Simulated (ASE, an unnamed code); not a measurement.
# ZnTeH4N2 (P2_1) (96 atoms): a short ab initio trajectory, part 3 of 3

Wanted: a short trajectory of ZnTeH4N2 (P2_1) (96 atoms) with its pair distributions.

unnamed code; Kohn-Sham DFT, LDA, PAW (set soft_2), plane waves.

The cell: 12 Zn, 12 Te, 48 H and 24 N. Spin–orbit coupling is left out.

So far. Step 3 (Dynamics started at 300 K): Over the second half of 72 fs the temperature averages 243 K with swings of 13 K r.m.s. The conserved energy stays within 0.10 meV/atom, peak to peak. From first frame to last H has the largest mean square displacement, 0.14 Å² at the end; the farthest move is 0.64 Å. The mean temperature of 243 K lies well off the 300 K of the input, so the thermostat hasn't yet brought the run to equilibrium. The run spans 0.07 ps, too short for its means to be equilibrium values.

## (5) Single point at the last frame (continued)

Intrinsic-atomic-orbital charges by element:

```tsv
element	coordination	atoms	mean charge (e)	spread	least	most
H	all	48	0.283	0.0124	0.257	0.314
N	all	24	-0.588	0.03	-0.631	-0.542
Te	all	12	-1.13	0.0226	-1.17	-1.10
Zn	all	12	1.17	0.0116	1.15	1.19
```

States in the cell by windows of 1 eV, zero at the Fermi level; the larger projections on atomic orbitals stand beside the total:

```tsv
from (eV)	to (eV)	total	Zn d	N p	Te p	H s	Zn s	N s
-18	-17	0.0	0.0	0.0	0.0	0.0	0.0	0.0
-17	-16	16.3	0.1	2.8	0.0	4.8	0.1	8.4
-16	-15	7.7	0.0	1.3	0.0	2.2	0.0	4.0
-15	-13	0.0	0.0	0.0	0.0	0.0	0.0	0.0
-13	-12	2.3	0.0	0.1	0.0	0.1	0.4	0.0
-12	-11	21.7	0.8	0.6	0.1	0.6	1.5	0.1
-11	-10	4.2	0.1	3.0	0.0	1.0	0.0	0.0
-10	-9	50.3	2.8	34.7	0.4	10.6	0.3	0.3
-9	-8	17.5	1.8	12.4	0.1	2.8	0.1	0.1
-8	-7	119.9	109.3	5.2	1.8	2.2	0.4	0.1
-7	-6	1.5	0.1	0.4	0.4	0.1	0.5	0.0
-6	-5	22.0	1.8	8.2	4.6	1.4	4.6	0.2
-5	-4	12.1	0.4	6.6	2.9	0.8	0.4	0.8
-4	-3	38.4	1.3	18.6	12.8	1.4	1.0	2.0
-3	-2	28.4	0.8	2.7	22.7	0.4	0.4	0.4
-2	-1	16.3	0.5	1.1	13.8	0.2	0.1	0.1
-1	0	1.3	0.0	0.0	1.2	0.0	0.0	0.0
0	1	0.5	0.0	0.0	0.0	0.1	0.2	0.1
1	2	14.8	0.0	0.9	2.1	1.8	4.4	1.0
2	3	25.7	0.0	2.5	2.3	4.9	3.4	2.8
3	4	30.8	0.0	4.2	1.3	5.2	1.5	2.5
4	5	32.2	0.0	5.6	0.8	5.0	0.8	1.7
```

Between -26 and -18 eV lie 24 more states.

The stored curve holds about 384 of the 504 electrons; the rest, give or take the few that broadening carries across the Fermi level, lie in deeper levels below its range.

The levels nearest the highest filled one (over half full), pooled over k-points and spins:

```tsv
level less the highest filled one (eV)	occupation
-0.627	2
-0.607	2
-0.537	2
-0.534	2
-0.0043	2
0	2
1.98	0
2.36	0
2.40	0
2.49	0
2.53	0
2.54	0
```

Electrostatic potential energy in the bc plane at fractional x = 0.055, with atoms of Zn and Te and H and N within 0.2 Å of it. With pseudopotentials it is smooth inside the atoms' cores, unlike the true potential.

Ten even steps from '0' (-33 eV) to '9' (9 eV), each cell a mean:
```
999999999999999988999999996589999998999
999999989999999855899999996589999973589
999999999999999854899999998899999960389
999999999999999988999999999999999986799
999999999999999999999999999999999999999
999999999999999999999999999999999999999
999999999999999999999999999999999999999
999999999999999999999999999989999999999
999999987899999999999999998656899999999
999999742379998777899999985202589876678
999998400048986555689999983000388656557
899998300038875898479999984000487489965
899998410148866999569999987424787499975
899998854589865999579877877888998579955
998786688899985565589821301699999755558
984120048999998667899842000389999987789
985210028999999999999987300489999999999
998840048999999999999999755789999999999
999986678999999999999999987789999999999
999999889999999999999999998889999999999
```
Columns run along b (13.8 Å; values clipped at the 3rd and 97th percentile), rows up along c (7.3 Å). Atoms in or near the plane, at fractional coordinates: Zn at (0.21, 0.42), Te at (0.41, 0.36), H at (0.08, 0.20), N at (0.15, 0.16), Te at (0.91, 0.37), H at (0.58, 0.25), H at (0.91, 0.87), N at (0.66, 0.20).

Valence density in the bc plane at fractional x = 0.055, with atoms of Zn and Te and H and N within 0.2 Å of it. It is the smooth field of the valence electrons, not physical close to the nuclei.

Values in e/Å³, 11 rows by 16 columns, each cell a mean:
```
 0  0  0  0  0  0  0  0  0  0  0  0  0  0  0  0
 0  0  0  0  0  0  0  0  0  0  0  0  0  0  1  0
 0  0  0  0  0  0  0  0  0  0  0  0  0  0  0  0
 0  0  0  0  0  0  0  0  0  0  0  0  0  0  0  0
 0  0  0  0  0  0  0  0  0  0  0  0  0  0  0  0
 0  0  1  5  1  0  1  0  0  0  0  7  2  0  1  1
 0  0  1 13  1  1  7  3  0  0  0  5  1  1  8  3
 0  0  1  1  0  1  6  2  0  1  1  1  0  1  5  2
 0  1  3  1  0  0  1  0  0  1  3  1  0  0  0  0
 0  1  2  1  0  0  0  0  0  0  1  1  0  0  0  0
 0  0  0  0  0  0  0  0  0  0  0  1  0  0  0  0
```
Columns run along b (13.8 Å), rows up along c (7.3 Å). Atoms in or near the plane, at fractional coordinates: Zn at (0.21, 0.42), Te at (0.41, 0.36), H at (0.08, 0.20), N at (0.15, 0.16), Te at (0.91, 0.37), H at (0.58, 0.25), H at (0.91, 0.87), N at (0.66, 0.20).

Mean intrinsic-atomic-orbital charges: H +0.28, N -0.59, Te -1.13, Zn +1.17 e. The largest share in the top eV of filled states is Te p (88 % of the projected weight), and in the lowest eV of empty states Zn s (40 % of the projected weight).

A closer look about N31, whose charge lies farthest from its element's mean: 8 atoms, nearest first, numbered in the order of the input, with positions taken from that point.

```tsv
atom	x	y	z	distance (Å)	intrinsic-atomic-orbital charge (e)	Fx	Fy	Fz (eV/Å)
N31	0.00	0.00	0.00	0.00	-0.54	0.35	-1.67	-1.35
H27	0.28	-0.12	0.97	1.02	0.28	0.41	-0.53	0.63
H9	-0.03	1.02	-0.10	1.02	0.29	0.28	0.47	-0.68
N29	1.02	-0.58	-0.92	1.50	-0.61	0.30	1.80	1.63
H23	-1.87	-0.51	-0.42	1.98	0.27	-1.13	0.12	-0.25
H55	1.99	-0.55	-0.45	2.11	0.30	-1.06	-0.01	-0.75
H21	0.86	-1.56	-1.24	2.17	0.28	-0.49	-0.03	0.69
Zn17	0.91	0.40	-2.72	2.90	1.17	0.45	0.63	0.26
```

## (6) Outcome

```yaml
mean_temperature_second_half: 242.5 K
temperature_swing_second_half: 13.21 K
slope_of_the_conserved_energy_against_time_by_least_squares: 0.033 meV/atom/ps
free_energy_per_atom: -1360.6252 eV/atom
density: 3.553 g/cm³
pressure: -2.751 GPa
r_m_s_force_component: 0.7331 eV/Å
spacing_of_highest_filled_and_lowest_empty_level: 1.98 eV
wall_time_of_the_3_dft_runs: 18 min
```

Over the second half of 72 fs the temperature averages 243 K with swings of 13 K r.m.s. The conserved energy stays within 0.10 meV/atom, peak to peak. The mean temperature of 243 K lies well off the 300 K of the input, so the thermostat hasn't yet brought the run to equilibrium. The run spans 0.07 ps, too short for its means to be equilibrium values. The highest filled and lowest empty levels differ by 1.98 eV on the run's k-points; the mesh holds the band edges only if they fold onto it, so the gap at this level can be narrower or closed.

**Limits.** The stress is far from hydrostatic: its diagonal is -4.6, -0.9, -2.7 GPa, compression counted positive. The dynamics ran on a 1×1×1 mesh and the single point on 1×1×2, so their forces and energies differ by that too. The pressure of -2.8 GPa is that of one thermal frame at a volume set beforehand, without the kinetic term and with the strain of bonds inside molecules.

Wall times in the study that this comes from, which may hold more runs than are used here (ZnTeH4N2, 96 atoms), on shared hosts:

| program | run | level | k-mesh | cutoff | hardware | wall time |
| --- | --- | --- | --- | --- | --- | --- |
| ASE | building the cell | – | – | – | 1 thread of Intel Xeon at 2.80GHz (Skylake/Cascade Lake) | 1.5 s |
| unnamed code | SCF | LDA | 1×1×1 | 420 eV | 4 threads of Arm Neoverse V1 | 13 s |
| unnamed code | dynamics of 144 steps | LDA | 1×1×1 | 420 eV | 4 threads of Arm Neoverse V1 | 17 min |
| unnamed code | SCF and DOS | LDA | 1×1×2 | 420 eV | 4 threads of Arm Neoverse V1 | 51 s |

[Logs are printed without paths, hosts, clocks, repeated set-up lines and the standing remarks that a program may print on its own settings, such as how far it seeks lower states.]

[Hosts, paths, dates, database ids (printed as entryN), source tags and the programs' standing remarks are cut or masked in the printed files.]
